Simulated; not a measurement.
System: NaNiO2, space group C2/m.

It takes space group C2/m (No. 12, monoclinic). The conventional cell has a = 5.330 Å, b = 2.860 Å, c = 5.590 Å, α = 90.00°, β = 110.50°, γ = 90.00°. Nearest to Na lie 6 O at 2.29 to 2.34 Å. Nearest to Ni lie 6 O at 1.95 to 2.17 Å. Nearest to O lie 3 Ni at 1.95 to 2.17 Å and 3 Na at 2.29 to 2.34 Å. Farther neighbours and most contacts between anions are not listed.

```cif
data_structure
_symmetry_space_group_name_H-M 'P 1'
_symmetry_Int_Tables_number 1
_cell_length_a 3.0244
_cell_length_b 3.0244
_cell_length_c 5.5900
_cell_angle_alpha 107.974
_cell_angle_beta 107.974
_cell_angle_gamma 56.435
_cell_volume 39.91
loop_
_atom_site_label
_atom_site_type_symbol
_atom_site_fract_x
_atom_site_fract_y
_atom_site_fract_z
_atom_site_occupancy
Na1 Na 0.50000 0.50000 0.50000 1
Ni2 Ni 0.00000 0.00000 0.00000 1
O3 O 0.27800 0.27800 0.79500 1
O4 O 0.72200 0.72200 0.20500 1
```

Level of theory: PBE with U = 6 eV on Ni d; plane-wave spin-polarised DFT, collinear, PAW, self-consistent single point; PAW set soft_1. Run with cutoff 420 eV, 10×10×4 k-mesh, Fermi-Dirac occupations, smearing width 0.05 eV, initial order ferro +, supercell matrix ([1, 0, 0], [0, 1, 0], [0, 0, 1]), start orbitals atoms, PAW set soft 1, starting moments 0 2 0 0 μB. The run is spin-polarised. Functional: PBE with U = 6 eV on Ni d. The cell is a database entry; whether it is the phase that this substance takes at low temperature was not checked, so the results belong to this structure alone. This state has no gap, for one spin at least.

Question: What does the calculation give for the site moment?

The site moments add up to 0.97 μB, near the cell's 1.00 μB; the rest lies between the atoms. Symmetry leaves 3 kinds of site among the 4 atoms, and equivalent atoms carry values of equal size. Of the site moment by atom, the largest in size is 1.18 μB, on Ni2.

Site moment by atom:

| atom | site moment (μB) |
| --- | --- |
| Na1 | 0.00 |
| Ni2 | 1.18 |
| O3 | -0.11 |
| O4 | -0.11 |

The run (SCF, PBE+U, spin-polarised, NaNiO2, 4 atoms, k-mesh 10×10×4, cutoff 420 eV) took 8.8 s on 4 threads of Arm Neoverse V2, shared host.

[Logs and program files are shortened in this print: banners, set-up blocks, solver, clock and traceback lines can be left out without a mark of their own.]

[Logs are printed without paths, hosts, clocks, repeated set-up lines and the standing remarks that a program may print on its own settings, such as how far it seeks lower states.]

[Hosts, paths, dates, database ids (printed as entryN), source tags and the programs' standing remarks are cut or masked in the printed files.]

[Where a cell is said to come from a database of computed structures, the database is the Materials Project.]
